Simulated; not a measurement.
# One crystal, many levels of theory: ZnHOF (Pnma)

Wanted: a ladder of band gaps for ZnHOF (Pnma), from density functionals to G0W0.

Main program and level: unnamed code; density functionals, hybrids and G0W0, plane waves, PAW.

Report form: the programs' logs are mostly left out.

In doubt: masses and optical values from hybrid runs of this build are listed as unsure (step 9), which bears on the screening that GW takes from such a start.

## Step 1: The starting structure

The structure is orthorhombic, space group Pnma (No. 62). Conventional cell: a = 10.228 Å, b = 3.112 Å, c = 4.716 Å, α = 90.00°, β = 90.00°, γ = 90.00°. Zn has 3 O at 2.03 to 2.09 Å and 3 F at 2.10 to 2.14 Å nearest. H has 1 O at 0.98 Å nearest. Nearest to O lie 1 H at 0.98 Å and 3 Zn at 2.03 to 2.09 Å. Nearest to F lie 1 H at 1.77 Å and 3 Zn at 2.10 to 2.14 Å. Farther neighbours and most contacts between anions are not listed.

Geometry: measured cell, ions relaxed with PBE. The runs that relaxed it are not among those shown.

The logs state that the PAW files were generated under PBE.

## Step 2: LDA on the 2×8×6 mesh

This step: DFT, LDA, plane waves, PAW; PAW set soft_1.

File input.yaml:

```yaml
crystal:
  lattice:
    - [10.228, 0.0, 0.0]
    - [0.0, 3.1125, 0.0]
    - [0.0, 0.0, 4.7165]
  atoms:
    - { symbol: Zn, position: [0.1282184739, 0.75, 0.524912331] }
    - { symbol: Zn, position: [0.3717815261, 0.25, 0.024912331] }
    - { symbol: Zn, position: [0.6282184739, 0.75, 0.975087669] }
    - { symbol: Zn, position: [0.8717815261, 0.25, 0.475087669] }
    - { symbol: H, position: [0.9141167078, 0.75, 0.9037693427] }
    - { symbol: H, position: [0.5858832922, 0.25, 0.4037693427] }
    - { symbol: H, position: [0.4141167078, 0.75, 0.5962306573] }
    - { symbol: H, position: [0.0858832922, 0.25, 0.0962306573] }
    - { symbol: O, position: [0.4418459365, 0.75, 0.795157278] }
    - { symbol: O, position: [0.0581540635, 0.25, 0.295157278] }
    - { symbol: O, position: [0.9418459365, 0.75, 0.704842722] }
    - { symbol: O, position: [0.5581540635, 0.25, 0.204842722] }
    - { symbol: F, position: [0.1935687898, 0.25, 0.8019459431] }
    - { symbol: F, position: [0.3064312102, 0.75, 0.3019459431] }
    - { symbol: F, position: [0.6935687898, 0.25, 0.6980540569] }
    - { symbol: F, position: [0.8064312102, 0.75, 0.1980540569] }
kpoints:
  mp_grid: { grid: [2, 8, 6] }
  band_path:
    path:
      - [0.0, 0.0, 0.0]
      - [0.5, 0.0, 0.0]
      - [0.5, 0.5, 0.0]
      - [0.0, 0.5, 0.0]
      - [0.0, 0.0, 0.5]
      - [0.5, 0.0, 0.5]
      - [0.5, 0.5, 0.5]
      - [0.0, 0.5, 0.5]
    npoints: 1
hamiltonian:
  xc: lda
  pseudopotentials: { kind: paw, paw: { folder: soft_1 }, xc_functional: pbe }
scf:
  occupations: { method: fixed }
  n_extra_bands: 9
output:
  eigenvalues: true
  forces: true
  stress: true
```

Launch:

```sh
dft run input.yaml --threads 2 --pin off --max-ram 92160MiB --backend cuda --events-out ev --progress --plain --runs-dir out --devices 1 --max-vram 13GiB
```

The job ended after 3 s (1 × NVIDIA H100 80GB HBM3 (shared by 6 runs) with 2 threads of AMD EPYC 7R13 (Zen 3), shared host; peak memory 0.97 GiB; 4.6 s of CPU time).

Numbers from this step:

- pressure: -5.456 GPa
- gap: 2.509 eV
- valence top at: Γ
- conduction bottom at: Γ
- least direct gap: 2.509 eV

Over mesh and listed points the gap is 2.509 eV, direct, at k = Γ. The pressure in this cell is -5 GPa; the cell is kept.

## Step 3: PBEsol on the 2×8×6 mesh

This step: DFT, PBEsol, plane waves, PAW; PAW set soft_1.

input.yaml, as its differences from that of step 2:

```diff
@@ -36,3 +36,3 @@
 hamiltonian:
-  xc: lda
+  xc: pbesol
   pseudopotentials: { kind: paw, paw: { folder: soft_1 }, xc_functional: pbe }
```

Run time: 4 s. Hardware: 1 × NVIDIA H100 80GB HBM3 (shared by 6 runs) with 2 threads; peak memory 0.97 GiB.

Numbers from this step:

```
pressure             : -0.3710 GPa
gap                  : 2.587 eV
valence top at       : Γ
conduction bottom at : Γ
least direct gap     : 2.587 eV
```

Over mesh and listed points the gap is 2.587 eV, direct, at k = Γ. PBEsol against LDA: 2.587 − 2.509 = +0.078 eV, with the same mesh, files and cutoff, and both edges at the same k points.

## Step 4: PBE on the 2×8×6 mesh

Levels along a band path and on the mesh show where this functional puts the band edges.

This step: DFT, PBE, plane waves, PAW; PAW set soft_1.

input.yaml, as its differences from that of step 3:

```diff
@@ -26,16 +26,12 @@
     path:
-      - [0.0, 0.0, 0.0]
-      - [0.5, 0.0, 0.0]
-      - [0.5, 0.5, 0.0]
-      - [0.0, 0.5, 0.0]
-      - [0.0, 0.0, 0.5]
-      - [0.5, 0.0, 0.5]
-      - [0.5, 0.5, 0.5]
-      - [0.0, 0.5, 0.5]
-    npoints: 1
+      - [[0.0, 0.0, 0.0], [0.5, 0.0, 0.0], [0.5, 0.5, 0.0], [0.0, 0.5, 0.0], [0.0, 0.0, 0.0], [0.0, 0.0, 0.5], [0.5, 0.0, 0.5], [0.5, 0.5, 0.5], [0.0, 0.5, 0.5], [0.0, 0.0, 0.5]]
+      - [[0.5, 0.0, 0.0], [0.5, 0.0, 0.5]]
+      - [[0.0, 0.5, 0.0], [0.0, 0.5, 0.5]]
+      - [[0.5, 0.5, 0.0], [0.5, 0.5, 0.5]]
+    npoints: 10
 hamiltonian:
-  xc: pbesol
-  pseudopotentials: { kind: paw, paw: { folder: soft_1 }, xc_functional: pbe }
+  xc: pbe
+  pseudopotentials: { kind: paw, paw: { folder: soft_1 } }
 scf:
-  occupations: { method: fixed }
+  occupations: { method: fermi_dirac, width: 0.02 }
   n_extra_bands: 9
@@ -45 +41,5 @@
   stress: true
+  write_density: true
+  write_potential: true
+  elf: true
+  volumetric_format: npy
```

Run time: 20 s. Hardware: 1 × NVIDIA H100 80GB HBM3 (shared by 6 runs) with 2 threads; peak memory 1.1 GiB.

Numbers from this step:

| Property | Result |
| --- | --- |
| pressure | 4.733 GPa |
| gap | 2.728 eV |
| valence top at | Γ |
| conduction bottom at | Γ |
| least direct gap | 2.728 eV |

Over mesh and path the gap is 2.728 eV, direct, at k = Γ. The pressure in this cell is 5 GPa; the cell is kept. PBE against PBEsol: 2.728 − 2.587 = +0.141 eV, with the same mesh, files and cutoff, and both edges at the same k points.

## Step 5: HSE06 on the 2×6×4 mesh

HSE06 mixes in a quarter of exact exchange at short range.

This step: DFT, HSE06, plane waves, PAW; PAW set soft_1.

input.yaml, as its differences from that of step 4:

```diff
@@ -23,15 +23,19 @@
 kpoints:
-  mp_grid: { grid: [2, 8, 6] }
+  mp_grid: { grid: [2, 6, 4] }
   band_path:
     path:
-      - [[0.0, 0.0, 0.0], [0.5, 0.0, 0.0], [0.5, 0.5, 0.0], [0.0, 0.5, 0.0], [0.0, 0.0, 0.0], [0.0, 0.0, 0.5], [0.5, 0.0, 0.5], [0.5, 0.5, 0.5], [0.0, 0.5, 0.5], [0.0, 0.0, 0.5]]
-      - [[0.5, 0.0, 0.0], [0.5, 0.0, 0.5]]
-      - [[0.0, 0.5, 0.0], [0.0, 0.5, 0.5]]
-      - [[0.5, 0.5, 0.0], [0.5, 0.5, 0.5]]
-    npoints: 10
+      - [0.0, 0.0, 0.0]
+      - [0.5, 0.0, 0.0]
+      - [0.5, 0.5, 0.0]
+      - [0.0, 0.5, 0.0]
+      - [0.0, 0.0, 0.5]
+      - [0.5, 0.0, 0.5]
+      - [0.5, 0.5, 0.5]
+      - [0.0, 0.5, 0.5]
+    npoints: 1
 hamiltonian:
-  xc: pbe
+  xc: hse06
   pseudopotentials: { kind: paw, paw: { folder: soft_1 } }
 scf:
-  occupations: { method: fermi_dirac, width: 0.02 }
+  occupations: { method: fixed }
   n_extra_bands: 9
@@ -39,7 +43 @@
   eigenvalues: true
-  forces: true
-  stress: true
-  write_density: true
-  write_potential: true
-  elf: true
-  volumetric_format: npy
```

It took 70 s on 1 × NVIDIA H100 80GB HBM3 (shared by 6 runs) with 2 threads; peak memory 1.8 GiB; 93 s of CPU time.

This step gave:

```yaml
gap: 4.727 eV
valence_top_at: Γ
conduction_bottom_at: Γ
least_direct_gap: 4.727 eV
exact_exchange_fraction: 0.25
```

Over mesh and listed points the gap is 4.727 eV, direct, at k = Γ. HSE06 against PBE: 4.727 − 2.728 = +1.999 eV. The runs also differ in mesh (2×8×6 and 2×6×4), so how much of this comes from the functional alone is not known.

## Step 6: PBE0 on the 2×6×4 mesh

PBE0 mixes in a quarter of exact exchange at all distances.

This step: DFT, PBE0, plane waves, PAW; PAW set soft_1.

input.yaml, as its differences from that of step 5:

```diff
@@ -36,3 +36,3 @@
 hamiltonian:
-  xc: hse06
+  xc: pbe0
   pseudopotentials: { kind: paw, paw: { folder: soft_1 } }
@@ -43 +43,5 @@
   eigenvalues: true
+  write_density: true
+  write_potential: true
+  elf: true
+  volumetric_format: npy
```

It took 45 s on 1 × NVIDIA H100 80GB HBM3 (shared by 6 runs) with 2 threads; peak memory 1.8 GiB; 76 s of CPU time.

Numbers from this step:

```yaml
gap: 5.463 eV
valence_top_at: Γ
conduction_bottom_at: Γ
least_direct_gap: 5.463 eV
exact_exchange_fraction: 0.25
```

Over mesh and listed points the gap is 5.463 eV, direct, at k = Γ. PBE0 against HSE06: 5.463 − 4.727 = +0.736 eV, with the same mesh, files and cutoff, and both edges at the same k points.

## Step 7: DDH-PBE0 on the 2×6×4 mesh

The input asks for a share of exact exchange of one over the crystal's ε∞, which the program works out first.

This step: DFT, dielectric-dependent PBE0 (fraction 1/eps_inf of PBE), plane waves, PAW; PAW set soft_1.

input.yaml, as its differences from that of step 6:

```diff
@@ -22,2 +22,3 @@
     - { symbol: F, position: [0.8064312102, 0.75, 0.1980540569] }
+  host: atoms
 kpoints:
@@ -36,3 +37,6 @@
 hamiltonian:
-  xc: pbe0
+  xc:
+    exchange: pbe
+    correlation: pbe
+    exx: { coeff: inverse_dielectric }
   pseudopotentials: { kind: paw, paw: { folder: soft_1 } }
@@ -43,5 +47 @@
   eigenvalues: true
-  write_density: true
-  write_potential: true
-  elf: true
-  volumetric_format: npy
```

Run time: 58 s. Hardware: 1 × NVIDIA H100 80GB HBM3 (shared by 6 runs) with 2 threads; peak memory 2.4 GiB.

This step gave:

```yaml
gap: 6.504 eV
valence_top_at: Γ
conduction_bottom_at: Γ
least_direct_gap: 6.504 eV
exact_exchange_fraction: 0.3427
```

Over mesh and listed points the gap is 6.504 eV, direct, at k = Γ. DDH-PBE0 against PBE0: 6.504 − 5.463 = +1.041 eV, with the same mesh, files and cutoff, and both edges at the same k points.

## Step 8: G0W0@PBE, 2×4×4 mesh, 690 empty bands, screening to 160 eV, PAW set soft_1 files

G0W0 replaces the xc potential by a self-energy built once from the orbitals of the start. Levels are corrected in the window of bands that the input names, at points of the mesh.

This step: G0W0 on PBE, plane waves, PAW; PAW set soft_1.

input.yaml, as its differences from that of step 7:

```diff
@@ -22,21 +22,6 @@
     - { symbol: F, position: [0.8064312102, 0.75, 0.1980540569] }
-  host: atoms
 kpoints:
-  mp_grid: { grid: [2, 6, 4] }
-  band_path:
-    path:
-      - [0.0, 0.0, 0.0]
-      - [0.5, 0.0, 0.0]
-      - [0.5, 0.5, 0.0]
-      - [0.0, 0.5, 0.0]
-      - [0.0, 0.0, 0.5]
-      - [0.5, 0.0, 0.5]
-      - [0.5, 0.5, 0.5]
-      - [0.0, 0.5, 0.5]
-    npoints: 1
+  mp_grid: { grid: [2, 4, 4] }
 hamiltonian:
-  xc:
-    exchange: pbe
-    correlation: pbe
-    exx: { coeff: inverse_dielectric }
+  xc: pbe
   pseudopotentials: { kind: paw, paw: { folder: soft_1 } }
@@ -44,4 +29,7 @@
   occupations: { method: fixed }
-  n_extra_bands: 9
-output:
-  eigenvalues: true
+gw:
+  n_empty_bands: 690
+  ecut_chi: 160.0
+  qp_bands: [v4, c4]
+  qp_kpoints: band_edges
+  screening: { model: contour_deformation }
```

Run time: 48 s. Hardware: 1 × NVIDIA H100 80GB HBM3 (shared by 6 runs) with 2 threads; peak memory 3.2 GiB; 70 s of CPU time.

Numbers from this step:

| Item | Value |
| --- | --- |
| bands summed | 742 |
| RPA ε∞ on this mesh (eigenvalues) | 2.708, 2.888, 2.944 |
| plane waves in the screening matrix | 699 |
| G0W0 gap over the corrected points | 5.310 eV |
| k of the valence top | 0, 0, 0 |
| k of the conduction bottom | 0, 0, 0 |
| starting gap on the mesh | 2.726 eV |
| Z at the valence top | 0.7794 |
| Z at the conduction bottom | 0.8479 |
| least direct G0W0 gap over the corrected points | 5.310 eV |

Over 10 of 18 irreducible mesh points the G0W0 gap is 5.310 eV, direct, at k = Γ. The PBE gap of this run on the mesh is 2.726 eV. The two states that bound the G0W0 gap lie that far apart at the start, so the correction of the gap is 5.310 − 2.726 = +2.584 eV.

## Step 9: G0W0@HSE06, 2×4×4 mesh, 320 empty bands, screening to 96 eV, PAW set soft_1 files

This step: G0W0 on HSE06, plane waves, PAW; PAW set soft_1.

input.yaml, as its differences from that of step 8:

```diff
@@ -25,3 +25,3 @@
 hamiltonian:
-  xc: pbe
+  xc: hse06
   pseudopotentials: { kind: paw, paw: { folder: soft_1 } }
@@ -30,4 +30,4 @@
 gw:
-  n_empty_bands: 690
-  ecut_chi: 160.0
+  n_empty_bands: 320
+  ecut_chi: 96
   qp_bands: [v4, c4]
```

Wall time 75 s (1 × NVIDIA H100 80GB HBM3 (shared by 6 runs) with 2 threads); peak memory 2.5 GiB; 96 s of CPU time.

Numbers from this step:

```yaml
bands_summed: 372
rpa_eps_infinity_on_this_mesh_eigenvalues: 2.323, 2.395, 2.411
plane_waves_in_the_screening_matrix: 335
g0w0_gap_over_the_corrected_points: 6.196 eV
k_of_the_valence_top: 0, 0, 0
k_of_the_conduction_bottom: 0, 0, 0
starting_gap_on_the_mesh: 4.729 eV
z_at_the_valence_top: 0.8217
z_at_the_conduction_bottom: 0.8791
least_direct_g0w0_gap_over_the_corrected_points: 6.196 eV
```

Over 9 of 18 irreducible mesh points the G0W0 gap is 6.196 eV, direct, at k = Γ. The HSE06 gap of this run on the mesh is 4.729 eV. The two states that bound the G0W0 gap lie that far apart at the start, so the correction of the gap is 6.196 − 4.729 = +1.467 eV. G0W0@HSE06 against G0W0@PBE with 372 bands (a further run, in the table below): 6.196 − 5.238 = +0.958 eV, with the same mesh, files and cutoffs, and both edges at the same k points.

(Continued in part 2 of 2.)

[Paths, hosts, dates, memory and timing lines, banners, echoed tables and standing remarks are left out of the program output.]

[Logs are printed without paths, hosts, clocks, repeated set-up lines and the standing remarks that a program may print on its own settings, such as how far it seeks lower states.]

[Runs of the session that timed out or met a known fault of the program may be left out.]

[Cells called generated may have been cut or substituted from an entry of the Crystallography Open Database or the Materials Project.]

[Hosts, paths, dates, database ids (printed as entryN), source tags and the programs' standing remarks are cut or masked in the printed files.]

[Where an RPA ε∞ is given, it is that of the G0W0 mesh and is not shown converged in it. Names of k-points follow the symmetry that the program found, which can be lower than the space group named. Band edges on a path are those of the sampled points; other points can move an edge, and change direct to indirect where valleys lie close.]

[Hybrid gaps are those of their k-mesh and are not shown converged in it.]
